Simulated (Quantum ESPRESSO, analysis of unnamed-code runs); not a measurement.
Computed results, one entry a study.

### N_C in SiC (P6_3mc): configuration coordinates (+1/0) (Quantum ESPRESSO)

The cell holds 108 atoms: 54 Si, 53 C and 1 N. Cell: a = 9.282 Å, b = 9.282 Å, c = 15.181 Å, α = 90.0°, β = 90.0°, γ = 120.0°. It derives from SiC. Nearest the centre at fractional (0.556, 0.444, 0.542): N59 at 0.01 Å, Si101 at 1.92 Å, Si89 at 1.92 Å, Si53 at 1.93 Å, Si51 at 1.95 Å, C93 at 3.08 Å, C107 at 3.08 Å, C57 at 3.08 Å.

- method: Quantum ESPRESSO plane-wave DFT, PBE, GBRV 1.5 PBE potentials; relaxation of all atoms of a defect supercell at fixed charge in a uniform background (and 2 further levels or steps)
- program: Quantum ESPRESSO 7.5 and analysis of the unnamed code runs 0.2.0
- settings of one run: cutoff 612.256 eV, 225 bands, valence C: 4.0, Si: 4.0, N: 5.0 e, potential kinds C: us, Si: us, N: us
- cost: 12 runs, 43 min in all on 4 MPI ranks of Arm Neoverse V2, shared host (the runs of this entry)
- notes: These are differences at fixed charge from uncorrected cell energies; ions beyond the cell can’t answer, so in an ionic host they are too small. No level is placed here, since that needs the host’s edges and a correction. Limits: one start from small random displacements, which can miss a deeper distorted minimum; one cell of 108 atoms at the zone centre, images 9.3 Å apart; that one point can miss the host’s band edges, so a level near an edge may be bound by the sampling alone; PBE makes the gap too small and tends to spread out bound carriers.
- ΔQ: 0.37 amu½ Å
- relaxation energy of charge plus 1: 0.06 eV
- relaxation energy of charge 0: 0.06 eV
- Huang–Rhys factor of charge 0: 0.9

The change of charge moves the atoms by ΔQ = 0.37 amu½ Å, and the cell's lattice takes up 0.06 eV (charge +1) and 0.06 eV (charge 0). From the minimum of charge 0 to that of charge +1 the largest moves are 0.01 to 0.02 Å, by 11 Si atoms, 1.9 to 4.8 Å from the defect's centre.

[Hosts, paths, dates, database ids (printed as entryN), source tags and the programs' standing remarks are cut or masked in the printed files.]
